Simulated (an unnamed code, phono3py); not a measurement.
# Heat carried by phonons in AlAs (F-43m), part 2 of 4

Aim: the lattice thermal conductivity of AlAs against temperature, and which phonons carry it.

Experimental results on record:
- thermal conductivity 98 W/m/K near room temperature (given in “Combining the AFLOW GIBBS and Elastic Libraries to efficiently and robustly screen thermo-mechanical properties of solids”, 2017, arXiv:1611.05714)

unnamed code; DFT LDA, scalar-relativistic, plane waves, PAW; PAW set soft_1.

So far. Step 2 (Probe on a coarse mesh): The start is under -1.2 GPa at this level and looks like an insulator or semiconductor on this mesh. Step 4 (Tight relaxation): The residual pressure is 0.0023 GPa, small enough for phonons. The relaxed cell has a = 5.629 Å (conventional setting).

## Step 6: A cheap rung

A small supercell and a short cutoff cost little, and show how far such settings carry.

Input file input.yaml:

```yaml
crystal:
  lattice:
    - [0.0, 2.814436708, 2.814436708]
    - [2.814436708, 0.0, 2.814436708]
    - [2.814436708, 2.814436708, 0.0]
  atoms:
    - { symbol: Al, position: [0.0, 0.0, 0.0] }
    - { symbol: As, position: [0.25, 0.25, 0.25] }
kpoints:
  mp_grid: { grid: [8, 8, 8] }
hamiltonian:
  xc: lda
  pseudopotentials: { kind: paw, paw: { folder: soft_1 }, xc_functional: pbe }
scf:
  occupations: { method: fixed }
  lower_state_search: "off"
output:
  eigenvalues: true
phonons:
  method: fd
  dielectric: true
  qmesh: [4, 4, 4]
  temperatures: { t_max: 1000, t_step: 50 }
  qpath:
    path:
      - [[0.0, 0.0, 0.0], [-0.5, -0.5, 0.0], [-0.375, -0.375, 0.25]]
      - [[-0.375, 0.0, 0.375], [0.0, 0.0, 0.0], [0.0, 0.0, 0.5], [-0.5, -0.25, 0.25], [-0.5, -0.5, 0.0]]
    npoints: 10
  third_order: { supercell: [2, 2, 2], pair_cutoff: 2.587 }
  lattice_thermal_conductivity:
    qmesh: [11, 11, 11]
    temperatures: [50.0, 100.0, 150.0, 200.0, 300.0, 400.0, 500.0, 600.0, 800.0]
    isotope_mass_variance: [{ species: Al, variance: 0.0 }, { species: As, variance: 0.0 }]
```

Run with:

```bash
$ dft run input.yaml --threads 8 --pin off --max-ram 19456MiB --backend cpu --events-out ev --progress --plain --runs-dir out
```

Numbers of over 12 decimals in the logs are rounded to 6 here.

What it wrote:

```text
Warning: phonons: the dynamical matrix that this run interpolates holds no multipole term above the dipole-dipole one, and a site of this crystal is no centre of inversion, so its interpolated transverse optical and acoustic branches and sound speeds can stay off near Gamma, and the density of states and the thermodynamics with them. What a run solves at a wave vector of phonons.qpoints, Gamma apart, where the deck admits one, is free of this, and under fd what a larger phonons.supercell samples
Warning: phonons.dielectric: true without phonons.rigid_motions: the static dielectric tensor ε⁰ will be withheld (ε∞, Z* and the rows of modes are given); for a crystal or a slab, whose only rigid motions are the translations, set phonons.rigid_motions: translations
[...]
Crystal: 8 atoms, lattice volume = 178.346 Å³
Basis set: ecut = 420 eV, 3487 PW (Γ), FFT grids on a1, a2, −a1+2a2+a3
Bands: 44, of which v1, the nominal top of the filled ones, is band 36 counted from 1 (35 counted from 0)
Symmetry: 8 space group operations
k-points: 42 of 128 (time reversal used)
[...]
SCF iter   1: F=—  HF=-21149.976372 eV  |F-HF|=—  |Δ(HF+E_count)|=         —  Δρ=9.65e-8  dr2=9.17e-12  ethr=1.00e-12  ⟨swp⟩=3.0  Hψ=4917  notcnv=0
[...]
SCF iter   2: F=-21149.976372 eV  HF=-21149.976372 eV  |F-HF|=7.28e-12  |Δ(HF+E_count)|=  3.64e-12  Δρ=5.11e-8  dr2=2.25e-12  ethr=1.00e-12  ⟨swp⟩=3.1  Hψ=5041  notcnv=0
SCF 1 converged in 2 iterations: F = -21149.976372 eV  dr2 = 2.25e-12
[...]
Crystal: 2 atoms, lattice volume = 44.587 Å³
Basis set: ecut = 420 eV, 893 PW (Γ), exchange–correlation on 54×54×54 points (8 copies of the dense FFT grid, shifted against one another)
Bands: 13, of which v1, the nominal top of the filled ones, is band 9 counted from 1 (8 counted from 0)
Symmetry: 24 space group operations
k-points: 95 of 512 (irreducible under 4 space group operations, time reversal used)
[...]
SCF iter   3: F=-5287.494093 eV  HF=-5287.494093 eV  |F-HF|=3.09e-11  |Δ(HF+E_count)|=  5.46e-11  Δρ=3.05e-7  dr2=4.73e-11  ethr=1.00e-12  ⟨swp⟩=4.0  Hψ=5622  notcnv=0
SCF 2 converged in 3 iterations: F = -5287.494093 eV  dr2 = 4.73e-11
[...]
DFPT response loops at Γ: preconditioner auto → none (the input reference at scf.mixing.eps_inf says where Resta's filter doesn't serve); β = 0.50; Broyden in place of MSR1
── the response to a field inside a basis, on 10×10×10 k-points: an SCF that follows is theirs, and a resumed run solves both again ──
Bands: 10, of which v1, the nominal top of the filled ones, is band 9 counted from 1 (8 counted from 0)
k-points: 110
[...]
Eigensolver: Dense (110 Hₖ)
SCF iter   1: F=—  HF=-5287.494797 eV  |F-HF|=—  |Δ(HF+E_count)|=         —  Δρ=1.02e-4  dr2=3.99e-6  ethr=1.00e-1
[...]
SCF iter   3: F=-5287.494796 eV  HF=-5287.494796 eV  |F-HF|=2.88e-8  |Δ(HF+E_count)|=   1.15e-8  Δρ=1.57e-5  dr2=7.30e-8  ethr=3.23e-9
SCF 1 converged in 3 iterations: F = -5287.494796 eV  dr2 = 7.30e-8
[...]
Symmetry: 2 space group operations
[...]
SCF iter   7: F=-21149.976337 eV  HF=-21149.976337 eV  |F-HF|=0.00e0  |Δ(HF+E_count)|=  7.28e-12  Δρ=2.87e-8  dr2=2.23e-12  ethr=1.00e-12  ⟨swp⟩=5.7  Hψ=7584  notcnv=0
SCF 2 converged in 7 iterations: F = -21149.976337 eV  dr2 = 2.23e-12
[...]
SCF iter   3: F=-21149.976337 eV  HF=-21149.976337 eV  |F-HF|=3.64e-12  |Δ(HF+E_count)|=  3.64e-12  Δρ=2.21e-8  dr2=9.03e-13  ethr=1.00e-12  ⟨swp⟩=5.1  Hψ=7362  notcnv=0
SCF 3 converged in 3 iterations: F = -21149.976337 eV  dr2 = 9.03e-13
Symmetry: 1 space group operations
k-points: 68 of 128 (time reversal used)
[...]
SCF iter   7: F=-21149.976342 eV  HF=-21149.976342 eV  |F-HF|=0.00e0  |Δ(HF+E_count)|=    0.00e0  Δρ=2.91e-8  dr2=2.46e-12  ethr=1.00e-12  ⟨swp⟩=5.0  Hψ=13063  notcnv=0
SCF 4 converged in 7 iterations: F = -21149.976342 eV  dr2 = 2.46e-12
[...]
SCF iter   3: F=-21149.976342 eV  HF=-21149.976342 eV  |F-HF|=7.28e-12  |Δ(HF+E_count)|=  7.28e-12  Δρ=1.68e-8  dr2=3.88e-13  ethr=1.00e-12  ⟨swp⟩=5.3  Hψ=11991  notcnv=0
SCF 5 converged in 3 iterations: F = -21149.976342 eV  dr2 = 3.88e-13
[...]
SCF iter   7: F=-21149.976337 eV  HF=-21149.976337 eV  |F-HF|=1.09e-11  |Δ(HF+E_count)|=  7.28e-12  Δρ=2.87e-8  dr2=2.12e-12  ethr=1.00e-12  ⟨swp⟩=6.0  Hψ=7533  notcnv=0
SCF 6 converged in 7 iterations: F = -21149.976337 eV  dr2 = 2.12e-12
[...]
SCF 7 converged in 3 iterations: F = -21149.976337 eV  dr2 = 6.07e-13
[...]
SCF 8 converged in 7 iterations: F = -21149.976340 eV  dr2 = 2.19e-12
[...]
SCF 9 converged in 3 iterations: F = -21149.976340 eV  dr2 = 8.77e-13
Basis set: ecut = 420 eV, 3473 PW (Γ), FFT grids on a1, a2, −2a1−2a2+a3
Symmetry: 16 space group operations
k-points: 38 of 128 (time reversal used)
[...]
SCF 10 converged in 2 iterations: F = -21149.976371 eV  dr2 = 1.92e-12
[...]
SCF iter   5: F=—  HF=-42299.947877 eV  |F-HF|=—  |Δ(HF+E_count)|=   4.63e-7  Δρ=4.73e-6  dr2=1.09e-7  ethr=3.60e-10  ⟨swp⟩=2.0  Hψ=1965  notcnv=0  defer=123
[...]
SCF iter   7: F=-42299.947877 eV  HF=-42299.947877 eV  |F-HF|=1.16e-10  |Δ(HF+E_count)|=  4.51e-10  Δρ=2.58e-7  dr2=3.95e-10  ethr=1.00e-12  ⟨swp⟩=5.0  Hψ=3585  notcnv=0
SCF 58 converged in 7 iterations: F = -42299.947877 eV  dr2 = 3.95e-10
[...]
SCF iter   7: F=-42299.939811 eV  HF=-42299.939811 eV  |F-HF|=2.33e-10  |Δ(HF+E_count)|=  8.51e-10  Δρ=4.35e-7  dr2=9.76e-10  ethr=1.00e-12  ⟨swp⟩=3.2  Hψ=8181  notcnv=0
SCF 59 converged in 7 iterations: F = -42299.939811 eV  dr2 = 9.76e-10
[...]
SCF iter   7: F=-42299.946454 eV  HF=-42299.946454 eV  |F-HF|=3.20e-10  |Δ(HF+E_count)|=   1.13e-9  Δρ=3.82e-7  dr2=7.57e-10  ethr=1.00e-12  ⟨swp⟩=3.1  Hψ=8686  notcnv=0
SCF 60 converged in 7 iterations: F = -42299.946454 eV  dr2 = 7.57e-10
[...]
SCF iter   7: F=-42299.948845 eV  HF=-42299.948845 eV  |F-HF|=5.09e-11  |Δ(HF+E_count)|=  3.64e-10  Δρ=2.38e-7  dr2=3.18e-10  ethr=1.00e-12  ⟨swp⟩=5.0  Hψ=6518  notcnv=0
SCF 61 converged in 7 iterations: F = -42299.948845 eV  dr2 = 3.18e-10
[...]
SCF iter   8: F=-42299.937453 eV  HF=-42299.937453 eV  |F-HF|=5.82e-11  |Δ(HF+E_count)|=  8.00e-11  Δρ=1.08e-7  dr2=6.62e-11  ethr=1.00e-12  ⟨swp⟩=4.0  Hψ=6828  notcnv=0
SCF 62 converged in 8 iterations: F = -42299.937453 eV  dr2 = 6.62e-11
[...]
SCF iter   7: F=-42299.942006 eV  HF=-42299.942006 eV  |F-HF|=2.33e-10  |Δ(HF+E_count)|=  9.17e-10  Δρ=4.34e-7  dr2=9.09e-10  ethr=1.00e-12  ⟨swp⟩=3.1  Hψ=13911  notcnv=0
SCF 63 converged in 7 iterations: F = -42299.942006 eV  dr2 = 9.09e-10
[...]
SCF iter   7: F=-42299.944491 eV  HF=-42299.944491 eV  |F-HF|=2.84e-10  |Δ(HF+E_count)|=  6.33e-10  Δρ=4.03e-7  dr2=9.51e-10  ethr=1.00e-12  ⟨swp⟩=3.3  Hψ=12213  notcnv=0
SCF 64 converged in 7 iterations: F = -42299.944491 eV  dr2 = 9.51e-10
[...]
SCF iter   8: F=-42299.943893 eV  HF=-42299.943893 eV  |F-HF|=6.55e-11  |Δ(HF+E_count)|=  2.18e-11  Δρ=1.35e-7  dr2=7.28e-11  ethr=1.00e-12  ⟨swp⟩=4.0  Hψ=7055  notcnv=0
SCF 65 converged in 8 iterations: F = -42299.943893 eV  dr2 = 7.28e-11
[...]
SCF iter   7: F=-42299.942663 eV  HF=-42299.942663 eV  |F-HF|=2.76e-10  |Δ(HF+E_count)|=   2.34e-9  Δρ=4.17e-7  dr2=7.83e-10  ethr=1.00e-12  ⟨swp⟩=3.1  Hψ=8648  notcnv=0
SCF 66 converged in 7 iterations: F = -42299.942663 eV  dr2 = 7.83e-10
SCF converged after 2 iterations
Free energy (F): -21149.976372 eV
[...]
Internal energy: -21149.976372 eV  (E = F + TS)
E sigma→0 (E₀):  -21149.976372 eV
Fermi energy:    6.045210 eV
[...]
--- Band table (eV; the first three rows and the last of 42) ---
  k-point 0: bands = [... 32 lower, 5.2143, 6.0452, 6.0452, 6.0452, 8.0291, 8.1284, 8.5282, 8.5282, ... 4 higher]
  k-point 1: bands = [... 32 lower, 5.1484, 5.1484, 5.1838, 5.1838, 8.8294, 8.8294, 9.3563, 9.3563, ... 4 higher]
  k-point 2: bands = [... 32 lower, 4.9251, 5.1754, 5.5382, 5.5382, 8.1931, 9.0344, 9.0626, 9.4807, ... 4 higher]
  k-point 41: bands = [... 32 lower, 4.3148, 4.3148, 4.9382, 4.9382, 7.8287, 7.8287, 8.9242, 8.9242, ... 4 higher]
--- Phonons: 23 displaced members + 5 references (amplitude of the first 0.0025 Å, Σ member SCF iterations 118) ---
  ASR residual: 2.099e-4 → 0.000e0 eV/Å²; symmetrization residual: 5.232e-5 eV/Å²
  largest component of a force at the reference: 1.4e-6 eV/Å
  ASR residual per site (eV/Å²): 2.10e-4 7.26e-5
  Γ frequencies (cm⁻¹): 0.00 0.00 0.00 358.40 358.40 358.40
  Unit cell's response to a homogeneous field: 3 representative field directions (Σ response iterations 15)
  ε∞ (high-frequency dielectric tensor):
        9.438450    -0.000000     0.000000
       -0.000000     9.438450     0.000000
        0.000000     0.000000     9.438450
  ε⁰ (static dielectric tensor): not given — the deck does not say what the cell's rigid motions are, and on a molecule in a box or a wire the rigid rotations would enter the sum over the modes at Γ. For a crystal or a slab, whose only rigid motions are the translations, set phonons.rigid_motions: translations.
  Born effective charges Z* (e; rows j = field, columns β = displacement):
    site 0:
         2.14811    0.00000    0.00000
        -0.00000    2.14811    0.00000
         0.00000    0.00000    2.14811
    site 1:
        -2.14811   -0.00000   -0.00000
         0.00000   -2.14811   -0.00000
        -0.00000   -0.00000   -2.14811
  Z* charge neutrality: 3.639e-7 e pre-enforcement
  solved inside a basis spanned on the 8×8×8 k-mesh, on 10×10×10 k-points transformed towards the longest dipole: ε∞ is read to err by 2.6e-2, Z* by 1.5e-2 e; Z* is corrected for what the basis lacks
  optical modes at Γ without the LO–TO term, one row a degenerate level:
      ω (cm⁻¹)  modes    IR ((D/Å)²/amu)
        358.40      3            16.0994
  optical modes at Γ + LO–TO along q̂ = [1.0000, 0.0000, 0.0000]:
      ω (cm⁻¹)  modes    IR ((D/Å)²/amu)
        358.40      2            10.7329
        394.53      1             5.3665
  optical modes at Γ + LO–TO along q̂ = [0.0000, 1.0000, 0.0000]:
      ω (cm⁻¹)  modes    IR ((D/Å)²/amu)
        358.40      2            10.7329
        394.53      1             5.3665
  optical modes at Γ + LO–TO along q̂ = [0.0000, 0.0000, 1.0000]:
      ω (cm⁻¹)  modes    IR ((D/Å)²/amu)
        358.40      2            10.7329
        394.53      1             5.3665
--- Phonons (by wavevector): 8 wavevectors in 5 supercells ---
  supercell 1 (4 cells, vectors [1, 0, 0], [0, 2, -1], [0, -4, 4] in multiples of the cell's): 8 displaced members by 0.0025 Å; free energy -21149.976372 eV; taken off its force constants: by the sum rule 2.1e-4, by the symmetrisation 5.2e-5 eV/Å²
  symmetry images taken by strict's conditions (phonons.symmetry_images: auto; settled by no image being taken that strict refuses)
[...]
q = [0.0000, 0.0000, 0.0000] (star 1, supercell 1; hermiticity 1.62e-16, symmetrization 9.98e-7): -0.00 -0.00 0.00 358.40 358.40 358.40
[...]
joined force constants: q→R imaginary residual 1.95e-18
  density of states and harmonic sums: on the 20×20×20 q-mesh, interpolated from the force constants of a 4×4×4 supercell (with the dipole–dipole term)
  largest difference from the sums on the solved wave vectors: F 1.02e-2 eV, S 1.42e-5 and C_V 4.00e-6 eV/K
  zero-point energy: 0.087932 eV/cell   skipped modes (ω ≤ 0): 3   left out of the sums: 6.25e-5 of the cell's modes: C_V's classical limit lies that fraction below 3 k_B per atom; for a crystal, a wire or a layer, F and S can be off by more, and a phonons.interpolated_qmesh denser along its periods is the remedy for the sampling
--- Third-order force constants: 36 member SCFs in a 2×2×2 supercell (pair cutoff 2.587 Å, amplitude 0.03 Å, SCF threshold 1.00e-9 eV, Σ member SCF iterations 256) ---
[...]
26 force-constant blocks with the first atom in the home cell, fitted with 10 parameters over 4 symmetry orbits; no atom triplet left out
  sum-rule residual: 3.734e-1 → 1.558e-14 eV/Å³; symmetrization residual: 1.305e-2 eV/Å³; largest sum-rule correction relative to its orbit: 3.564e-2, on the orbit of the block of home site 0 with site 1 of cell (-1, 0, 0) and site 0 of cell (0, 0, 0), whose norm before the correction was 2.676e1 eV/Å³
--- Lattice thermal conductivity: 11×11×11 mesh (56 irreducible points), tetrahedron method ---
  three-phonon and isotope scattering only; four-phonon, boundary and, in a metal, phonon-electron scattering are left out
  each conductivity is what the modes' populations carry and what the coherences between them add
  conductivity (a third of the tensor's trace), W/(m K), in the relaxation-time approximation and from the full solution:
       T (K)   relaxation time   full solution  iterations             ending  least Ritz value
       50.00          753.1410        784.6290           9          converged          5.162e-1
      100.00          263.9351        254.1369           9          converged          5.413e-1
      150.00          163.4573        156.0847           9          converged          5.552e-1
      200.00          120.0716        114.6488           9          converged          5.616e-1
      300.00           79.3068         75.8423           9          converged          5.667e-1
      400.00           59.4025         56.8615           9          converged          5.686e-1
      500.00           47.5200         45.5113           9          converged          5.695e-1
      600.00           39.6095         37.9472           9          converged          5.700e-1
      800.00           29.7275         28.4897           9          converged          5.705e-1
```

The job ended after 6.1 min (8 threads of Arm Neoverse V2, shared host; peak memory 1.9 GiB; 46 min of CPU time).

Numbers from this step:

```yaml
gamma_frequencies: 0, 0, 0, 358.4, 358.4, 358.4 cm⁻¹ (negative: imaginary)
lowest_frequency_on_the_path: 0 cm⁻¹
zero_point_energy: 0.08793 eV/cell
point_group: -43m
highest_frequency: 394.5 cm⁻¹
debye_temperature_from_the_second_moment: 491 K
kappa_at_300_k_relaxation_time: 79.31 W/m/K
kappa_at_300_k_full_solution: 75.84 W/m/K
dipole_term: run
mean_free_path_at_half_of_kappa: 211 nm
share_of_kappa_above_the_three_lowest_branches: 0.079
third_order_blocks: 26
periodic_aliases_dropped: 0
largest_relative_sum_rule_correction: 0.03564
displaced_cells_third_order: 36
```

W/m/K. Kappa, by row:

```csv
T (K),RTA xx,RTA yy,RTA zz,full xx,full yy,full zz,coherence part xx,coherence part yy,coherence part zz,ending,iterations,least Ritz value
50,753.1,753.1,753.1,784.6,784.6,784.6,4.17e-4,4.17e-4,4.17e-4,converged,9,0.516
100,263.9,263.9,263.9,254.1,254.1,254.1,0.003329,0.003329,0.003329,converged,9,0.541
150,163.5,163.5,163.5,156.1,156.1,156.1,0.007699,0.007699,0.007699,converged,9,0.555
200,120.1,120.1,120.1,114.6,114.6,114.6,0.01196,0.01196,0.01196,converged,9,0.562
300,79.31,79.31,79.31,75.84,75.84,75.84,0.01942,0.01942,0.01942,converged,9,0.567
400,59.4,59.4,59.4,56.86,56.86,56.86,0.0258,0.0258,0.0258,converged,9,0.569
500,47.52,47.52,47.52,45.51,45.51,45.51,0.03144,0.03144,0.03144,converged,9,0.569
600,39.61,39.61,39.61,37.95,37.95,37.95,0.03653,0.03653,0.03653,converged,9,0.57
800,29.73,29.73,29.73,28.49,28.49,28.49,0.0456,0.0456,0.0456,converged,9,0.57
```

This rung gives 79.3 W/(m K) at 300 K by relaxation time, but with 16 atoms, 1 neighbour distance inside the cutoff and a 11×11×11 mesh it is a test, not the conductivity of the crystal.

(Part 2 of 4 ends here.)

[Logs are printed without paths, hosts, clocks, repeated set-up lines and the standing remarks that a program may print on its own settings, such as how far it seeks lower states.]

[Hosts, paths, dates, database ids (printed as entryN), source tags and the programs' standing remarks are cut or masked in the printed files.]

[A step with changed settings may run another functional than the one named; its input shows which.]

[Pressures of single members of a volume series are the stress at the run's cutoff; with an incomplete basis they can lie off −dE/dV of the same runs, and they are not shown converged.]
